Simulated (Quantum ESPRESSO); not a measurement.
# NaI (Fm-3m): what a setting does to the phonons, part 7 of 8

Wanted: convergence of the phonon frequencies of NaI (Fm-3m).

Quantum ESPRESSO 7.5; DFT LDA, scalar-relativistic, plane waves, PseudoDojo norm-conserving pseudopotentials.

So far. Step 52 (Linear response at Γ, conv_thr 1e-12 Ry): The highest optical mode without the LO-TO term lies at 130.6 cm⁻¹, +0.3 from the run before; 22 response iterations. Step 53 (The series together: conv_thr): The optical modes lie up to 33.5 cm⁻¹ from the reference run of the series, and 0.27 cm⁻¹ in the run next to it. These are the frequencies of ph.x before the sum rule. The relaxed cell has a = 6.262 Å (conventional setting).

## (54) Linear response at Γ, tr2_ph 1e-08

tr2_ph bounds the squared change of the induced potential; errors in the frequencies go with its root.

It starts from a fresh copy of the ground state of step 51.

ph.in reads:

```
phonons
 &inputph
    prefix='x',
    outdir='./tmp',
    fildyn='s.dyn',
    tr2_ph=1.0d-08,
    epsil=.true.,
 /
0.000000000000 0.000000000000 0.000000000000
```

Launch:

```console
$ OMP_NUM_THREADS=1 mpirun -n 8 ph.x -nk 8 -in ph.in > ph.out
```

The log of the run:

```text
[banners, grids, parts of the stress and lines that vanish by symmetry left out]
[banner, memory and clock lines left out]
Program PHONON v.7.5

[...]
Exchange-correlation= PW
                           (   1   4   0   0   0   0   0)
[...]
kinetic-energy cut-off    =      88.0000  Ry
     charge density cut-off    =     352.0000  Ry
     convergence threshold     =      1.0E-08
[...]
Exchange-correlation= PW
                           (   1   4   0   0   0   0   0)
[...]
q = (   0.0000000   0.0000000   0.0000000 )
     49 Sym.Ops. (with q -> -q+G )
     G cutoff = 1248.6718  (  45911 G-vectors)     FFT grid: ( 50, 50, 50)
     number of k points=    29
[...]
Mode symmetry, O_h (m-3m)  point group:
[...]
Dielectric constant
[...]
End of electric fields calculation
          Dielectric constant in cartesian axis
          (       3.507461522       0.000000000       0.000000000 )
[...]
Ey  (        0.00000       -0.61975       -0.00000 )
      Ez  (        0.00000       -0.00000       -0.61975 )
           atom    2  I     Mean Z*:        0.06698
      Ex  (        0.06698       -0.00000       -0.00000 )
      Ey  (       -0.00000        0.06698        0.00000 )
      Ez  (        0.00000        0.00000        0.06698 )
          Effective charges Sum: Mean:       -0.55278
[...]
Effective charges (d Force / dE) in cartesian axis with asr applied:
           atom    1  Na    Mean Z*:       -0.34336
[...]
atom    2  I     Mean Z*:        0.34336
[...]
q = (    0.000000000   0.000000000   0.000000000 )
[...]
freq (    1) =     -40.191114 [THz] =   -1340.631269 [cm-1]
     freq (    2) =     -40.191114 [THz] =   -1340.631269 [cm-1]
     freq (    3) =     -40.191114 [THz] =   -1340.631269 [cm-1]
     freq (    4) =       8.758685 [THz] =     292.158284 [cm-1]
     freq (    5) =       8.758685 [THz] =     292.158284 [cm-1]
     freq (    6) =       8.758685 [THz] =     292.158284 [cm-1]
[...]
Mode symmetry, O_h (m-3m)  point group:
     freq (   1-   3) =      -1340.6  [cm-1]   --> T_1u G_15  G_4- I
     freq (   4-   6) =        292.2  [cm-1]   --> T_1u G_15  G_4- I
```

Run time: 44 s. Hardware: 8 MPI ranks of Intel Xeon at 2.70GHz, shared host; 5.7 min of CPU time.

## (55) Linear response at Γ, tr2_ph 1e-10

It starts from a fresh copy of the ground state of step 51.

Edit ph.in of step 54 so:

```diff
@@ -5,3 +5,3 @@
     fildyn='s.dyn',
-    tr2_ph=1.0d-08,
+    tr2_ph=1.0d-10,
     epsil=.true.,
```

The log of the run:

```text
[banners, grids, parts of the stress and lines that vanish by symmetry left out]
[banner, memory and clock lines left out]
Program PHONON v.7.5

[...]
Exchange-correlation= PW
                           (   1   4   0   0   0   0   0)
[...]
kinetic-energy cut-off    =      88.0000  Ry
     charge density cut-off    =     352.0000  Ry
     convergence threshold     =      1.0E-10
[...]
Exchange-correlation= PW
                           (   1   4   0   0   0   0   0)
[...]
q = (   0.0000000   0.0000000   0.0000000 )
     49 Sym.Ops. (with q -> -q+G )
     G cutoff = 1248.6718  (  45911 G-vectors)     FFT grid: ( 50, 50, 50)
     number of k points=    29
[...]
Mode symmetry, O_h (m-3m)  point group:
[...]
Dielectric constant
[...]
End of electric fields calculation
          Dielectric constant in cartesian axis
          (       3.646208325      -0.000000000      -0.000000000 )
[...]
Ey  (        0.00000        1.09953       -0.00000 )
      Ez  (        0.00000       -0.00000        1.09953 )
           atom    2  I     Mean Z*:       -1.23652
      Ex  (       -1.23652       -0.00000       -0.00000 )
      Ey  (       -0.00000       -1.23652        0.00000 )
      Ez  (       -0.00000        0.00000       -1.23652 )
          Effective charges Sum: Mean:       -0.13699
[...]
Effective charges (d Force / dE) in cartesian axis with asr applied:
           atom    1  Na    Mean Z*:        1.16803
[...]
atom    2  I     Mean Z*:       -1.16803
[...]
q = (    0.000000000   0.000000000   0.000000000 )
[...]
freq (    1) =      -5.267309 [THz] =    -175.698503 [cm-1]
     freq (    2) =      -5.267309 [THz] =    -175.698503 [cm-1]
     freq (    3) =      -5.267309 [THz] =    -175.698503 [cm-1]
     freq (    4) =      -0.658927 [THz] =     -21.979438 [cm-1]
     freq (    5) =      -0.658927 [THz] =     -21.979438 [cm-1]
     freq (    6) =      -0.658927 [THz] =     -21.979438 [cm-1]
[...]
Mode symmetry, O_h (m-3m)  point group:
     freq (   1-   3) =       -175.7  [cm-1]   --> T_1u G_15  G_4- I
     freq (   4-   6) =        -22.0  [cm-1]   --> T_1u G_15  G_4- I
```

Run time: 46 s. Hardware: 8 MPI ranks; 6.1 min of CPU time.

## (56) Linear response at Γ, tr2_ph 1e-12

It starts from a fresh copy of the ground state of step 51.

Edit ph.in of step 55 so:

```diff
@@ -5,3 +5,3 @@
     fildyn='s.dyn',
-    tr2_ph=1.0d-10,
+    tr2_ph=1.0d-12,
     epsil=.true.,
```

The log of the run:

```text
[banners, grids, parts of the stress and lines that vanish by symmetry left out]
[banner, memory and clock lines left out]
Program PHONON v.7.5

[...]
Exchange-correlation= PW
                           (   1   4   0   0   0   0   0)
[...]
kinetic-energy cut-off    =      88.0000  Ry
     charge density cut-off    =     352.0000  Ry
     convergence threshold     =      1.0E-12
[...]
Exchange-correlation= PW
                           (   1   4   0   0   0   0   0)
[...]
q = (   0.0000000   0.0000000   0.0000000 )
     49 Sym.Ops. (with q -> -q+G )
     G cutoff = 1248.6718  (  45911 G-vectors)     FFT grid: ( 50, 50, 50)
     number of k points=    29
[...]
Mode symmetry, O_h (m-3m)  point group:
[...]
Dielectric constant
[...]
End of electric fields calculation
          Dielectric constant in cartesian axis
          (       3.641876632       0.000000000       0.000000000 )
[...]
Ey  (        0.00000        1.17414       -0.00000 )
      Ez  (        0.00000       -0.00000        1.17414 )
           atom    2  I     Mean Z*:       -1.16474
      Ex  (       -1.16474       -0.00000        0.00000 )
      Ey  (       -0.00000       -1.16474       -0.00000 )
      Ez  (        0.00000       -0.00000       -1.16474 )
          Effective charges Sum: Mean:        0.00940
[...]
Effective charges (d Force / dE) in cartesian axis with asr applied:
           atom    1  Na    Mean Z*:        1.16944
[...]
atom    2  I     Mean Z*:       -1.16944
[...]
q = (    0.000000000   0.000000000   0.000000000 )
[...]
freq (    1) =      -0.053597 [THz] =      -1.787798 [cm-1]
     freq (    2) =      -0.053597 [THz] =      -1.787798 [cm-1]
     freq (    3) =      -0.053597 [THz] =      -1.787798 [cm-1]
     freq (    4) =       3.923732 [THz] =     130.881597 [cm-1]
     freq (    5) =       3.923732 [THz] =     130.881597 [cm-1]
     freq (    6) =       3.923732 [THz] =     130.881597 [cm-1]
[...]
Mode symmetry, O_h (m-3m)  point group:
     freq (   1-   3) =         -1.8  [cm-1]   --> T_1u G_15  G_4- I
     freq (   4-   6) =        130.9  [cm-1]   --> T_1u G_15  G_4- I
```

The job ended after 58 s (8 MPI ranks; 7.7 min of CPU time).

## (57) Linear response at Γ, tr2_ph 1e-14

It starts from a fresh copy of the ground state of step 51.

Edit ph.in of step 56 so:

```diff
@@ -5,3 +5,3 @@
     fildyn='s.dyn',
-    tr2_ph=1.0d-12,
+    tr2_ph=1.0d-14,
     epsil=.true.,
```

The log of the run:

```text
[banners, grids, parts of the stress and lines that vanish by symmetry left out]
[banner, memory and clock lines left out]
Program PHONON v.7.5

[...]
Exchange-correlation= PW
                           (   1   4   0   0   0   0   0)
[...]
kinetic-energy cut-off    =      88.0000  Ry
     charge density cut-off    =     352.0000  Ry
     convergence threshold     =      1.0E-14
[...]
Exchange-correlation= PW
                           (   1   4   0   0   0   0   0)
[...]
q = (   0.0000000   0.0000000   0.0000000 )
     49 Sym.Ops. (with q -> -q+G )
     G cutoff = 1248.6718  (  45911 G-vectors)     FFT grid: ( 50, 50, 50)
     number of k points=    29
[...]
Mode symmetry, O_h (m-3m)  point group:
[...]
Dielectric constant
[...]
End of electric fields calculation
          Dielectric constant in cartesian axis
          (       3.642548536       0.000000000       0.000000000 )
[...]
Ey  (        0.00000        1.16683       -0.00000 )
      Ez  (        0.00000       -0.00000        1.16683 )
           atom    2  I     Mean Z*:       -1.16892
      Ex  (       -1.16892        0.00000        0.00000 )
      Ey  (       -0.00000       -1.16892        0.00000 )
      Ez  (        0.00000        0.00000       -1.16892 )
          Effective charges Sum: Mean:       -0.00209
[...]
Effective charges (d Force / dE) in cartesian axis with asr applied:
           atom    1  Na    Mean Z*:        1.16788
[...]
atom    2  I     Mean Z*:       -1.16788
[...]
q = (    0.000000000   0.000000000   0.000000000 )
[...]
freq (    1) =       0.241964 [THz] =       8.071043 [cm-1]
     freq (    2) =       0.241964 [THz] =       8.071043 [cm-1]
     freq (    3) =       0.241964 [THz] =       8.071043 [cm-1]
     freq (    4) =       3.922835 [THz] =     130.851674 [cm-1]
     freq (    5) =       3.922835 [THz] =     130.851674 [cm-1]
     freq (    6) =       3.922835 [THz] =     130.851674 [cm-1]
[...]
Mode symmetry, O_h (m-3m)  point group:
     freq (   1-   3) =          8.1  [cm-1]   --> T_1u G_15  G_4- I
     freq (   4-   6) =        130.9  [cm-1]   --> T_1u G_15  G_4- I
```

It took 64 s on 8 MPI ranks.

## (58) Linear response at Γ, tr2_ph 1e-16

It starts from a fresh copy of the ground state of step 51.

Edit ph.in of step 57 so:

```diff
@@ -5,3 +5,3 @@
     fildyn='s.dyn',
-    tr2_ph=1.0d-14,
+    tr2_ph=1.0d-16,
     epsil=.true.,
```

The log of the run:

```text
[banners, grids, parts of the stress and lines that vanish by symmetry left out]
[banner, memory and clock lines left out]
Program PHONON v.7.5

[...]
Exchange-correlation= PW
                           (   1   4   0   0   0   0   0)
[...]
kinetic-energy cut-off    =      88.0000  Ry
     charge density cut-off    =     352.0000  Ry
     convergence threshold     =      1.0E-16
[...]
Exchange-correlation= PW
                           (   1   4   0   0   0   0   0)
[...]
q = (   0.0000000   0.0000000   0.0000000 )
     49 Sym.Ops. (with q -> -q+G )
     G cutoff = 1248.6718  (  45911 G-vectors)     FFT grid: ( 50, 50, 50)
     number of k points=    29
[...]
Mode symmetry, O_h (m-3m)  point group:
[...]
Dielectric constant
[...]
End of electric fields calculation
          Dielectric constant in cartesian axis
          (       3.642596699       0.000000000       0.000000000 )
[...]
Ey  (        0.00000        1.16725       -0.00000 )
      Ez  (       -0.00000       -0.00000        1.16725 )
           atom    2  I     Mean Z*:       -1.16929
      Ex  (       -1.16929       -0.00000        0.00000 )
      Ey  (       -0.00000       -1.16929        0.00000 )
      Ez  (        0.00000       -0.00000       -1.16929 )
          Effective charges Sum: Mean:       -0.00204
[...]
Effective charges (d Force / dE) in cartesian axis with asr applied:
           atom    1  Na    Mean Z*:        1.16827
[...]
atom    2  I     Mean Z*:       -1.16827
[...]
q = (    0.000000000   0.000000000   0.000000000 )
[...]
freq (    1) =       0.168612 [THz] =       5.624307 [cm-1]
     freq (    2) =       0.168612 [THz] =       5.624307 [cm-1]
     freq (    3) =       0.168612 [THz] =       5.624307 [cm-1]
     freq (    4) =       3.925841 [THz] =     130.951956 [cm-1]
     freq (    5) =       3.925841 [THz] =     130.951956 [cm-1]
     freq (    6) =       3.925841 [THz] =     130.951956 [cm-1]
[...]
Mode symmetry, O_h (m-3m)  point group:
     freq (   1-   3) =          5.6  [cm-1]   --> T_1u G_15  G_4- I
     freq (   4-   6) =        131.0  [cm-1]   --> T_1u G_15  G_4- I
```

It took 72 s on 8 MPI ranks; 9.6 min of CPU time.

The highest optical mode without the LO-TO term lies at 130.9 cm⁻¹, +0.1 from the run before; 18 response iterations.

## (59) Linear response at Γ, tr2_ph 1e-18

It starts from a fresh copy of the ground state of step 51.

Edit ph.in of step 58 so:

```diff
@@ -5,3 +5,3 @@
     fildyn='s.dyn',
-    tr2_ph=1.0d-16,
+    tr2_ph=1.0d-18,
     epsil=.true.,
```

The log of the run:

```text
[banners, grids, parts of the stress and lines that vanish by symmetry left out]
[banner, memory and clock lines left out]
Program PHONON v.7.5

[...]
Exchange-correlation= PW
                           (   1   4   0   0   0   0   0)
[...]
kinetic-energy cut-off    =      88.0000  Ry
     charge density cut-off    =     352.0000  Ry
     convergence threshold     =      1.0E-18
[...]
Exchange-correlation= PW
                           (   1   4   0   0   0   0   0)
[...]
q = (   0.0000000   0.0000000   0.0000000 )
     49 Sym.Ops. (with q -> -q+G )
     G cutoff = 1248.6718  (  45911 G-vectors)     FFT grid: ( 50, 50, 50)
     number of k points=    29
[...]
Mode symmetry, O_h (m-3m)  point group:
[...]
Dielectric constant
[...]
End of electric fields calculation
          Dielectric constant in cartesian axis
          (       3.642597529      -0.000000000      -0.000000000 )
[...]
Ey  (        0.00000        1.16728       -0.00000 )
      Ez  (        0.00000       -0.00000        1.16728 )
           atom    2  I     Mean Z*:       -1.16930
      Ex  (       -1.16930       -0.00000       -0.00000 )
      Ey  (        0.00000       -1.16930        0.00000 )
      Ez  (       -0.00000        0.00000       -1.16930 )
          Effective charges Sum: Mean:       -0.00202
[...]
Effective charges (d Force / dE) in cartesian axis with asr applied:
           atom    1  Na    Mean Z*:        1.16829
[...]
atom    2  I     Mean Z*:       -1.16829
[...]
q = (    0.000000000   0.000000000   0.000000000 )
[...]
freq (    1) =       0.109629 [THz] =       3.656818 [cm-1]
     freq (    2) =       0.109629 [THz] =       3.656818 [cm-1]
     freq (    3) =       0.109629 [THz] =       3.656818 [cm-1]
     freq (    4) =       3.915647 [THz] =     130.611922 [cm-1]
     freq (    5) =       3.915647 [THz] =     130.611922 [cm-1]
     freq (    6) =       3.915647 [THz] =     130.611922 [cm-1]
[...]
Mode symmetry, O_h (m-3m)  point group:
     freq (   1-   3) =          3.7  [cm-1]   --> T_1u G_15  G_4- I
     freq (   4-   6) =        130.6  [cm-1]   --> T_1u G_15  G_4- I
```

The job ended after 89 s (8 MPI ranks; 12 min of CPU time).

The highest optical mode without the LO-TO term lies at 130.6 cm⁻¹, -0.3 from the run before; 22 response iterations.

## (60) Zone-centre response, tr2_ph 1e-20

It starts from a fresh copy of the ground state of step 51.

Edit ph.in of step 59 so:

```diff
@@ -5,3 +5,3 @@
     fildyn='s.dyn',
-    tr2_ph=1.0d-18,
+    tr2_ph=1.0d-20,
     epsil=.true.,
```

The log of the run:

```text
[banners, grids, parts of the stress and lines that vanish by symmetry left out]
[banner, memory and clock lines left out]
Program PHONON v.7.5

[...]
Exchange-correlation= PW
                           (   1   4   0   0   0   0   0)
[...]
kinetic-energy cut-off    =      88.0000  Ry
     charge density cut-off    =     352.0000  Ry
     convergence threshold     =      1.0E-20
[...]
Exchange-correlation= PW
                           (   1   4   0   0   0   0   0)
[...]
q = (   0.0000000   0.0000000   0.0000000 )
     49 Sym.Ops. (with q -> -q+G )
     G cutoff = 1248.6718  (  45911 G-vectors)     FFT grid: ( 50, 50, 50)
     number of k points=    29
[...]
Mode symmetry, O_h (m-3m)  point group:
[...]
Dielectric constant
[...]
End of electric fields calculation
          Dielectric constant in cartesian axis
          (       3.642597452       0.000000000       0.000000000 )
[...]
Ey  (        0.00000        1.16727       -0.00000 )
      Ez  (        0.00000       -0.00000        1.16727 )
           atom    2  I     Mean Z*:       -1.16930
      Ex  (       -1.16930       -0.00000       -0.00000 )
      Ey  (       -0.00000       -1.16930        0.00000 )
      Ez  (       -0.00000        0.00000       -1.16930 )
          Effective charges Sum: Mean:       -0.00203
[...]
Effective charges (d Force / dE) in cartesian axis with asr applied:
           atom    1  Na    Mean Z*:        1.16829
[...]
atom    2  I     Mean Z*:       -1.16829
[...]
q = (    0.000000000   0.000000000   0.000000000 )
[...]
freq (    1) =       0.109666 [THz] =       3.658052 [cm-1]
     freq (    2) =       0.109666 [THz] =       3.658052 [cm-1]
     freq (    3) =       0.109666 [THz] =       3.658052 [cm-1]
     freq (    4) =       3.915651 [THz] =     130.612045 [cm-1]
     freq (    5) =       3.915651 [THz] =     130.612045 [cm-1]
     freq (    6) =       3.915651 [THz] =     130.612045 [cm-1]
[...]
Mode symmetry, O_h (m-3m)  point group:
     freq (   1-   3) =          3.7  [cm-1]   --> T_1u G_15  G_4- I
     freq (   4-   6) =        130.6  [cm-1]   --> T_1u G_15  G_4- I
```

It took 96 s on 8 MPI ranks.

The highest optical mode without the LO-TO term lies at 130.6 cm⁻¹, +0.0 from the run before; 24 response iterations.

## (61) The series together: tr2_ph

No sum rule. Series, by row:

```tsv
tr2_ph	mode 1 (cm⁻¹)	mode 2 (cm⁻¹)	mode 3 (cm⁻¹)	mode 4 (cm⁻¹)	mode 5 (cm⁻¹)	mode 6 (cm⁻¹)	mean ε∞	pressure (GPa)	CPU time (s)
1.00e-8	-1341	-1341	-1341	292.2	292.2	292.2	3.507	0	416.6
1.00e-10	-175.7	-175.7	-175.7	-21.98	-21.98	-21.98	3.646	0	440
1.00e-12	-1.79	-1.79	-1.79	130.9	130.9	130.9	3.642	0	532
1.00e-14	8.07	8.07	8.07	130.8	130.8	130.8	3.643	0	579.2
1.00e-16	5.62	5.62	5.62	130.9	130.9	130.9	3.643	0	646.7
1.00e-18	3.66	3.66	3.66	130.6	130.6	130.6	3.643	0	776.3
1.00e-20	3.66	3.66	3.66	130.6	130.6	130.6	3.643	0	835.8
```

Shifts of the modes along the series. Frequency less that of the tightest run, optical mode 1 against log10 tr2_ph:

```tsv
log10 tr2_ph	frequency less that of the tightest run, optical mode 1 (cm⁻¹)
-20.00	0
-18.00	0
-16.00	0.34
-14.00	0.24
-12.00	0.27
-10.00	-306
-8.00	-1471
```

The loosest runs are far off; in its optical modes the run next to the reference lies 0.00 cm⁻¹ from it.

## (62) Ground state, cheapest settings within 5 cm⁻¹

scf.in reads:

```
 &control
    calculation='scf',
    prefix='x',
    outdir='./tmp',
    pseudo_dir='./pseudo',
    tprnfor=.true.,
    tstress=.true.,
 /
 &system
    ibrav=2,
    celldm(1)=11.83403079,
    nat=2,
    ntyp=2,
    ecutwfc=31.0,
    occupations='fixed',
    nbnd=10,
 /
 &electrons
    conv_thr=1.0d-08,
    mixing_beta=0.7,
    electron_maxstep=100,
 /
ATOMIC_SPECIES
 Na     22.9898  Na.upf
 I     126.9045  I.upf
ATOMIC_POSITIONS crystal
 Na     0.000000000   0.000000000   0.000000000
 I      0.500000000   0.500000000   0.500000000
K_POINTS automatic
 3 3 3 0 0 0
```

Launch:

```console
$ OMP_NUM_THREADS=1 mpirun -n 8 pw.x -nk 4 -in scf.in > scf.out
```

The log of the run:

```text
[banners, grids, parts of the stress and lines that vanish by symmetry left out]
[banner, memory and clock lines left out]
Program PWSCF v.7.5

[...]
kinetic-energy cutoff     =      31.0000  Ry
     charge density cutoff     =     124.0000  Ry
     scf convergence threshold =      1.0E-08
[...]
Exchange-correlation= SLA  PW   NOGX NOGC
                           (   1   4   0   0   0   0   0)
[...]
48 Sym. Ops., with inversion, found
[...]
number of k points=     4
[...]
End of self-consistent calculation
[...]
highest occupied, lowest unoccupied level (ev):     2.5126    5.8277
!    total energy              =    -115.04168489 Ry
[...]
convergence has been achieved in   7 iterations
[...]
atom    1 type  1   force =     0.00000000    0.00000000    0.00000000
     atom    2 type  2   force =     0.00000000    0.00000000    0.00000000
     Total force =     0.000000     Total SCF correction =     0.000000
[...]
total   stress  (Ry/bohr**3)                   (kbar)     P=    -1957.97
[...]
XML data file, charge density, pseudopotentials, collected wavefunctions
```

The job ended after 1.6 s (8 MPI ranks).

(Part 7 of 8 ends here.)

[Host names and launcher messages were left out of these logs when they were recorded.]

[Logs are printed without paths, hosts, clocks, repeated set-up lines and the standing remarks that a program may print on its own settings, such as how far it seeks lower states.]

[Hosts, paths, dates, database ids (printed as entryN), source tags and the programs' standing remarks are cut or masked in the printed files.]
